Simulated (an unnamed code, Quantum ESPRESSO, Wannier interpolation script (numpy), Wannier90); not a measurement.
# TiAu: anomalous Hall and Nernst conductivities from Wannier functions, part 2 of 2

Wanted: a Wannier model of TiAu with spin–orbit coupling, checked against the run, and its Hall response.

Quantum ESPRESSO and Wannier90; PBE, plane waves, spinors with spin–orbit coupling; Wannier interpolation.

So far. Step 2 (SCF on spinors): The run ends ferromagnetic, in the typed pattern.

## 7. Hall conductivity by postw90

Level of this step: PBE plane-wave DFT on spinors with spin-orbit coupling, PseudoDojo norm-conserving fully relativistic potentials; Wannier interpolation, rigid bands, intrinsic parts; majority spin along the axis (Wannier90).

postw90 sums the same curvature point by point at zero temperature, here on a coarse mesh as a check of size and sign.

The input, w.win:

```
(the same file with)
berry = true
berry_task = ahc
berry_kmesh = 9 12 9
berry_curv_adpt_kmesh = 3
berry_curv_adpt_kmesh_thresh = 100
fermi_energy_min = 16.7923
fermi_energy_max = 18.7923
fermi_energy_step = 0.1
```

On the command line:

```bash
> OMP_NUM_THREADS=1 mpirun -n 4 postw90.x w > ahc.out
```

Log:

```text
[excerpt: banners, tables of k-points and intermediate centres left out]
                                    SYSTEM
                                    ------
                              Lattice Vectors (Ang)
                    a_1     4.615071   0.000000   0.000000
                    a_2     0.000000   2.955194   0.000000
                    a_3     0.000000   0.000000   4.947513
                   Unit Cell Volume:      67.47632  (Ang^3)
                        Reciprocal-Space Vectors (Ang^-1)
                    b_1     1.361449   0.000000   0.000000
                    b_2     0.000000   2.126150   0.000000
                    b_3     0.000000   0.000000   1.269968
 *----------------------------------------------------------------------------*
 |   Site       Fractional Coordinate          Cartesian Coordinate (Ang)     |
 +----------------------------------------------------------------------------+
 | ti   1   0.25000   0.00000   0.82019   |    1.15377   0.00000   4.05790    |
 | ti   2   0.75000   0.00000   0.17981   |    3.46130   0.00000   0.88961    |
 | au   1   0.25000   0.50000   0.32411   |    1.15377   1.47760   1.60354    |
 | au   2   0.75000   0.50000   0.67589   |    3.46130   1.47760   3.34397    |
 *----------------------------------------------------------------------------*
 *-------------------------------- POSTW90 -----------------------------------*
 |  Number of Wannier Functions               :                72             |
 |  Number of electrons per state             :                 1             |
 |  Scissor shift applied to conduction bands :             0.000             |
 |  Number of valence bands                   :       not defined             |
 |  Fermi energy     :      21 steps from   16.792 to   18.792 eV             |
[... cut ...]
 ==========     7.9288   -17.3495   -38.8084
 Fermi energy (ev):   17.7923
  Points triggering refinement:    6( 0.62%)
 AHC (S/cm)       x          y          z
 ==========    -5.0765    -4.8148   -20.4995
 Fermi energy (ev):   17.8923
  Points triggering refinement:   12( 1.23%)
 AHC (S/cm)       x          y          z
 ==========    -5.8247     8.1408  -144.8730
 Fermi energy (ev):   17.9923
  Points triggering refinement:   19( 1.95%)
 AHC (S/cm)       x          y          z
 ==========    18.8735    60.3099  -930.1963
 Fermi energy (ev):   18.0923
  Points triggering refinement:   24( 2.47%)
 AHC (S/cm)       x          y          z
 ==========   -15.2843     1.3922 -1274.6755
 Fermi energy (ev):   18.1923
  Points triggering refinement:    9( 0.93%)
 AHC (S/cm)       x          y          z
 ==========     7.0782    15.7897  -480.0360
 Fermi energy (ev):   18.2923
  Points triggering refinement:   20( 2.06%)
 AHC (S/cm)       x          y          z
 ==========   -26.0558     4.2594  -120.8478
 Fermi energy (ev):   18.3923
  Points triggering refinement:   28( 2.88%)
 AHC (S/cm)       x          y          z
 ==========     0.0534   -28.1784   660.9764
 Fermi energy (ev):   18.4923
  Points triggering refinement:    8( 0.82%)
 AHC (S/cm)       x          y          z
 ==========   -41.6502    33.3472   125.6746
 Fermi energy (ev):   18.5923
  Points triggering refinement:    2( 0.21%)
 AHC (S/cm)       x          y          z
 ==========     9.1276   -16.8063   430.6969
 Fermi energy (ev):   18.6923
  Points triggering refinement:    8( 0.82%)
 AHC (S/cm)       x          y          z
 ==========    24.4059    19.8005   537.6029
 Fermi energy (ev):   18.7923
  Points triggering refinement:    5( 0.51%)
 AHC (S/cm)       x          y          z
 ==========   -27.1253    13.3345   236.5534
 *===========================================================================*
 *===========================================================================*
 All done: postw90 exiting
```

T = 0 K, mesh [9, 12, 9]. The anomalous Hall conductivity by shift of the Fermi energy, zero at the Fermi energy typed for the model:

| shift of the Fermi energy (eV) | yz (S/cm) | zx (S/cm) | xy (S/cm) |
| --- | --- | --- | --- |
| -1.000 | 12.5 | 39.7 | 259 |
| -0.900 | 7.6 | 16.5 | -47.9 |
| -0.800 | -36.4 | -0.9 | 126 |
| -0.700 | -16.1 | 10.6 | -5.3 |
| -0.600 | -40 | 25.4 | -266 |
| -0.500 | -24.5 | -90.9 | -200 |
| -0.400 | -47.1 | 2.1 | -616 |
| -0.300 | -34.2 | -35.3 | -194 |
| -0.200 | -3.4 | -20.8 | -65.2 |
| -0.100 | 7.9 | -17.3 | -38.8 |
| 0.000 | -5.1 | -4.8 | -20.5 |
| 0.100 | -5.8 | 8.1 | -145 |
| 0.200 | 18.9 | 60.3 | -930 |
| 0.300 | -15.3 | 1.4 | -1275 |
| 0.400 | 7.1 | 15.8 | -480 |
| 0.500 | -26.1 | 4.3 | -121 |
| 0.600 | 0.1 | -28.2 | 661 |
| 0.700 | -41.7 | 33.3 | 126 |
| 0.800 | 9.1 | -16.8 | 431 |
| 0.900 | 24.4 | 19.8 | 538 |
| 1.000 | -27.1 | 13.3 | 237 |

The scan is centred on the Fermi energy typed for the model. At zero temperature and on this coarse mesh it is a rough check.

## 8. Interpolation on dense meshes

The Berry curvature peaks sharply where spin–orbit coupling splits states near the Fermi energy, so the sum is repeated on finer meshes, and a temperature smooths the occupation step.

A script takes Wannier90's subspace and gauge as they are, with no iterations of its own, and reads the exact spin matrices. Pairs of states closer than 0.02 eV are damped in the spin and orbital sums (the key broadening serves the optics alone). Meshes are rounded to multiples of the Wannier mesh, and the results are averaged over the point group, which imposes its zeros and equalities. Vectors are given as (σ_yz, σ_zx, σ_xy). The axis is that of the majority spin, which the programs print as a positive magnetization (up less down electrons); the magnetic moment of electrons points against their spin, so papers that count along it give the other sign.

The input, berry.in:

```
seed = w
model = wannier90
reduce_mesh = true
fermi_energy = 17.79225
temperature = 100
threads = 4
electrons = 30
moments = -0.000 0.000 0.691  0.000 0.000 0.691  -0.000 -0.000 0.017  0.000 -0.000 0.017
meshes = 9 12 9  18 24 18  27 36 27
outer_window = 8.74 57.68
frozen_window = 8.74 19.79
broadening = 0.1
plane = -0.5 -0.0 -0.5  1 0 0  0 0 1
plane_points = 61
node_window = 0.2
node_mesh = 10
```

On the command line:

```bash
> python berry.py berry.in
```

Log:

```text
Wannier interpolation of Berry-phase quantities

 bands 146, functions 72, k-points 36 (3 4 3), neighbours 6
 states in the outer window: 139 to 145; frozen: 37 to 41
 subspace: Omega_I = 54.8889 A^2 [...]; least singular value of the projections 1.46e-01; [...]; share on the trial orbitals 0.9902
 total spread 68.4540 A^2
   n      centre (A)                     spread (A^2)
   1    1.0930    0.7410    4.3553     1.0677
   2    1.2133   -0.7700    4.4705     1.0900
   3    0.6673    0.0004    3.4360     1.0838
   4    1.7650    0.0002    3.3920     1.0894
   5    1.6496    0.0005    3.4501     1.0855
   6    0.5461    0.0000    3.3915     1.0853
[...]
sums are averaged over 8 operations of the point group (4 with time reversal)
 Fermi level of the model for 30 electrons at 100 K: 17.7682 eV (-24 meV from the typed one)
 model ready after 10 s

 anomalous Hall conductivity at the Fermi level (S/cm)
   mesh            T = 0: yz          zx          xy    |  T: yz          zx          xy       seconds   points summed
    9   12    9          0.0         0.0       -86.5  |         0.0         0.0       -77.0       4.5       972
   18   24   18          0.0         0.0       352.8  |         0.0         0.0       195.6      10.1      2304
   27   36   27          0.0         0.0       134.3  |         0.0         0.0        77.6      19.9      4500
 mesh 9 12 9: spin Hall z:xy x:yz y:zx     -25.1    -599.5      47.1; orbital    2852.2    1949.7    1715.6; Nernst   0.000   0.000  -0.538
 mesh 18 24 18: spin Hall z:xy x:yz y:zx     -51.5    -365.2     211.3; orbital    2816.5    1806.7    1899.8; Nernst   0.000   0.000   0.781
 mesh 27 36 27: spin Hall z:xy x:yz y:zx      32.5    -309.7     199.1; orbital    2809.7    1890.5    1952.5; Nernst   0.000   0.000   0.619
 largest part removed by the averaging on the shifted mesh 9 12 9 (noise of model and mesh): ahc 77, shc 710, ohc 5472

 at the Fermi level, T = 100 K: states below 30.007, density of states 2.964 /eV a cell
 anomalous Nernst conductivity yz zx xy (A/(m K)):     0.000     0.000     0.619
 plasma energies xx yy zz (eV):    2.911    5.330    2.546
 spin moment of the model (muB):    0.000    0.000    1.780
 orbital moment about the atoms (muB):   0.0000   0.0000   0.0276
 spin Hall conductivity ((hbar/e) S/cm); rows current, columns field
   x         0.0        0.0        0.0
             0.0        0.0     -309.7
             0.0      103.7        0.0
   y         0.0        0.0     -214.2
             0.0        0.0        0.0
           199.1        0.0        0.0
   z         0.0       32.5        0.0
           178.0        0.0        0.0
             0.0        0.0        0.0
 orbital (atom-centred) Hall conductivity ((hbar/e) S/cm); rows current, columns field
   x         0.0        0.0        0.0
             0.0        0.0     1890.5
             0.0    -1668.4        0.0
   y         0.0        0.0    -3791.2
             0.0        0.0        0.0
          1952.5        0.0        0.0
   z         0.0     2809.7        0.0
         -3811.2        0.0        0.0
             0.0        0.0        0.0
[...]
curvature map on 61 x 61 points: largest |Omega| x y z (A^2)       50.2       26.6       24.7

 touching points of neighbouring bands within 0.2 eV: 37 found (34 s; the search isn't exhaustive)
    k (fractional)              lower band  E-EF (eV)  Chern number
  -0.4812  -0.3881   0.0295       31       0.114 line or unresolved
  -0.3842  -0.4756   0.2039       32       0.008 line or unresolved
   0.3971   0.4976  -0.2387       32       0.046 line or unresolved
  -0.2446   0.3089  -0.4941       28      -0.091 line or unresolved
  -0.0284   0.4167  -0.4920       29      -0.107 line or unresolved
  -0.2093   0.0247   0.4966       32       0.168 line or unresolved
   0.0363  -0.2585   0.4980       27      -0.106 line or unresolved
  -0.0933  -0.3798  -0.4977       27      -0.083 line or unresolved
  -0.2306   0.3615  -0.4993       28      -0.020 line or unresolved
   0.0786  -0.3824  -0.4951       27      -0.098       +1
  -0.1684  -0.2664  -0.4799       28      -0.055 line or unresolved
  -0.3906   0.4235   0.4182       28      -0.133       -1
   0.4314   0.0752   0.0010       29       0.013 line or unresolved
  -0.3781  -0.4689  -0.1842       32      -0.010 line or unresolved
  -0.3941   0.4246  -0.4177       28      -0.131       +1
   0.3466   0.0014  -0.0786       30       0.061 line or unresolved
  -0.3856  -0.4707   0.4992       29      -0.011 line or unresolved
   0.2629   0.4037   0.4993       29       0.001 line or unresolved
  -0.2929   0.4388  -0.0012       32      -0.095 line or unresolved
   0.4015   0.4750   0.2512       32       0.084 line or unresolved
  -0.2435   0.4905  -0.4946       30       0.046 line or unresolved
   0.1272   0.4934   0.4894       31       0.167 line or unresolved
   0.2431   0.4907   0.4953       30       0.045 line or unresolved
   0.3661   0.4958  -0.3511       31       0.195 line or unresolved
  -0.3937  -0.0125   0.0507       30       0.097 line or unresolved
   0.3543   0.0026   0.0733       30       0.069 line or unresolved
   0.2413   0.3234   0.4934       28      -0.063 line or unresolved
  -0.3472   0.0022   0.0783       30       0.062 line or unresolved
   0.2670   0.4170  -0.0055       32       0.026 line or unresolved
   0.4258   0.0079   0.0324       30       0.113 line or unresolved
  -0.0836  -0.4423   0.4976       29      -0.173 line or unresolved
  -0.3551   0.0019  -0.0729       30       0.070 line or unresolved
   0.3659   0.4956   0.3538       31       0.198 line or unresolved
   0.3918  -0.4227   0.4169       28      -0.132       -1
  -0.2407  -0.3252  -0.4928       28      -0.060 line or unresolved
  -0.4328   0.0341   0.0311       30       0.114       -1
  -0.4270   0.0098  -0.0319       30       0.113 line or unresolved

 done after 104 s
```

Run time: 1.7 min. Hardware: 4 threads; peak memory 0.88 GiB; 3.7 min of CPU time.

The model could not be held against a path, so its sums are not taken as properties.

Numbers from this step:

```yaml
least_singular_value_of_the_projections: 0.1465
```

## 9. Spin Hall conductivity by postw90

postw90 gives one component by its own formula, as a check of size and sign.

The input, w.win:

```
(the same file with)
berry = true
berry_task = shc
shc_method = qiao
berry_kmesh = 9 12 9
shc_alpha = 3
shc_beta = 1
shc_gamma = 2
kubo_adpt_smr = false
kubo_smr_fixed_en_width = 0.1
fermi_energy_min = 16.7923
fermi_energy_max = 18.7923
fermi_energy_step = 0.1
```

On the command line:

```bash
> OMP_NUM_THREADS=1 mpirun -n 4 postw90.x w > shc.out
```

Log:

```text
[excerpt: banners, tables of k-points and intermediate centres left out]
                                    SYSTEM
                                    ------
                              Lattice Vectors (Ang)
                    a_1     4.615071   0.000000   0.000000
                    a_2     0.000000   2.955194   0.000000
                    a_3     0.000000   0.000000   4.947513
                   Unit Cell Volume:      67.47632  (Ang^3)
                        Reciprocal-Space Vectors (Ang^-1)
                    b_1     1.361449   0.000000   0.000000
                    b_2     0.000000   2.126150   0.000000
                    b_3     0.000000   0.000000   1.269968
 *----------------------------------------------------------------------------*
 |   Site       Fractional Coordinate          Cartesian Coordinate (Ang)     |
 +----------------------------------------------------------------------------+
 | ti   1   0.25000   0.00000   0.82019   |    1.15377   0.00000   4.05790    |
 | ti   2   0.75000   0.00000   0.17981   |    3.46130   0.00000   0.88961    |
 | au   1   0.25000   0.50000   0.32411   |    1.15377   1.47760   1.60354    |
 | au   2   0.75000   0.50000   0.67589   |    3.46130   1.47760   3.34397    |
 *----------------------------------------------------------------------------*
 *-------------------------------- POSTW90 -----------------------------------*
 |  Number of Wannier Functions               :                72             |
 |  Number of electrons per state             :                 1             |
 |  Scissor shift applied to conduction bands :             0.000             |
 |  Number of valence bands                   :       not defined             |
 |  Fermi energy     :      21 steps from   16.792 to   18.792 eV             |
[... cut ...]
 +----------------------------------------------------------------------------+
 | Completeness relation is fully satisfied [Eq. (B1), PRB 56, 12847 (1997)]  |
 +----------------------------------------------------------------------------+
 |                  b_k Vectors (Ang^-1) and Weights (Ang^2)                  |
 |                  ----------------------------------------                  |
 |            No.         b_k(x)      b_k(y)      b_k(z)        w_b           |
 |            ---        --------------------------------     --------        |
 +----------------------------------------------------------------------------+
 |                           b_k Directions (Ang^-1)                          |
 |                           -----------------------                          |
 |            No.           x           y           z                         |
 |            ---        --------------------------------                     |
 +----------------------------------------------------------------------------+
 Reading restart information from file w.chk :
 written on   at 20:42:58 ... done
 Reading overlaps from w.mmn in get_AA_R
 Reading spin matrices from w.spn in get_SS_R : Created
 Reading spin matrices from w.spn in get_SHC_R : Created
 Reading overlaps from w.mmn in get_SHC_R
 Properties calculated in module  b e r r y
   * Spin Hall Conductivity
     Qiao's SHC (Phys.Rev.B 98.214402)
     Fermi energy scan
 Calculation started
   k-points       wall      diff
 Interpolation grid: 9 12 9
 Using fixed smearing
       fixed smearing width    0.100 eV
 Output data files related to Spin Hall conductivity:
   * w-shc-fermiscan.dat
 All done: postw90 exiting
```

The component asked for, y:zx, has its spin off the axis of the moments.

T = 0 K, mesh [9, 12, 9]. The spin Hall conductivity, y:zx by shift of the Fermi energy, zero at the Fermi energy typed for the model:

| shift of the Fermi energy (eV) | spin Hall conductivity, y:zx ((hbar/e) S/cm) |
| --- | --- |
| -1.000 | 147 |
| -0.900 | 168 |
| -0.800 | -344 |
| -0.700 | -100 |
| -0.600 | 44.3 |
| -0.500 | 33.2 |
| -0.400 | -359 |
| -0.300 | -262 |
| -0.200 | 82.8 |
| -0.100 | 331 |
| 0.000 | 23.9 |
| 0.100 | 92.4 |
| 0.200 | 22.8 |
| 0.300 | 10.9 |
| 0.400 | 129 |
| 0.500 | 22.9 |
| 0.600 | -102 |
| 0.700 | 48.1 |
| 0.800 | 81.4 |
| 0.900 | 243 |
| 1.000 | 477 |

The scan is centred on the Fermi energy typed for the model. At zero temperature and on this coarse mesh it is a rough check.

## 10. What came out

```json
{
  "Hall conductivities": "none obtained"
}
```

In words: No Hall value is taken from this chain: the model could not be checked on a path, as told above.

[Logs and program files are shortened in this print: banners, set-up blocks, solver, clock and traceback lines can be left out without a mark of their own.]

[Logs are printed without paths, hosts, clocks, repeated set-up lines and the standing remarks that a program may print on its own settings, such as how far it seeks lower states.]

[Hosts, paths, dates, database ids (printed as entryN), source tags and the programs' standing remarks are cut or masked in the printed files.]

[Where a cell is said to come from a database of computed structures, the database is the Materials Project.]

[Lattice constants of own cells that a recipe calls measured were typed without a cited source.]

[This study's Quantum ESPRESSO runs used version 7.5.]
